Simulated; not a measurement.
Below: the absorbance of the free sheet against photon energy of ZrSeS (model structure).

Method: DFT, PBE, plane-wave PAW, default files, with spin-orbit coupling, independent-particle optical response without local fields. Run with response mesh 15×15×1, line width 0.1 eV, cutoff 420 eV, fixed occupations, spin orbit on, geometry relaxed. Values taken over the cell's volume include its vacuum. The program's warnings: optics gap not shown off mesh. Excitons and phonon-assisted transitions are missing, and so are local fields; PBE gaps are as a rule too small, which pulls the onset down and the polarisability up.

The absorbance of the free sheet, E ∥ x or y has structure finer than the step of the table below, so its rows give means over 0.5 eV, whole bins alone (the curve runs from 0 to 15 eV). Peaks (eV: height): 1.85: 16.4, 4.00: 8.54, 5.45: 17.8, 7.30: 9.02, 8.65: 12.7, 12.25: 10.5.

The absorbance of the free sheet, E ∥ x or y by photon energy; means over each step:

```
photon energy (eV)  absorbance of the free sheet, E ∥ x or y (%)
               0.5                                             0
               1.0                                         0.372
               1.5                                          4.83
               2.0                                          13.7
               2.5                                          5.73
               3.0                                          2.89
               3.5                                          4.33
               4.0                                          8.05
               4.5                                          10.4
               5.0                                          14.7
               5.5                                          16.2
               6.0                                          13.4
               6.5                                          8.48
               7.0                                          6.70
               7.5                                          8.17
               8.0                                          7.33
               8.5                                          9.22
               9.0                                          9.37
               9.5                                          8.61
              10.0                                          9.01
              10.5                                          7.62
              11.0                                          7.41
              11.5                                          8.40
              12.0                                          8.34
              12.5                                          8.75
              13.0                                          8.20
              13.5                                          5.74
              14.0                                          5.11
              14.5                                          5.74
```

Question: What are the main numbers here, and why do they look so?

Distinct peaks of the absorbance of the free sheet, E ∥ x or y stand at 1.85, 5.45, 7.30, 8.65 and 12.25 eV; the one at 5.45 eV is strongest. It passes 3 % of its top at 1.15 eV. Light drives vertical transitions, so the absorption sets in only above the least direct gap, 1.14 eV, apart from the broadening.

The run (SCF and optical response, PBE, spin-orbit, ZrSeS, 3 atoms, k-mesh 8×8×1, cutoff 420 eV, dense mesh 15×15×1) took 4.8 min on 4 threads of Intel Xeon Platinum 8259CL at 2.50GHz (Skylake/Cascade Lake), shared host.

[Logs are printed without paths, hosts, clocks, repeated set-up lines and the standing remarks that a program may print on its own settings, such as how far it seeks lower states.]

[Hosts, paths, dates, database ids (printed as entryN), source tags and the programs' standing remarks are cut or masked in the printed files.]
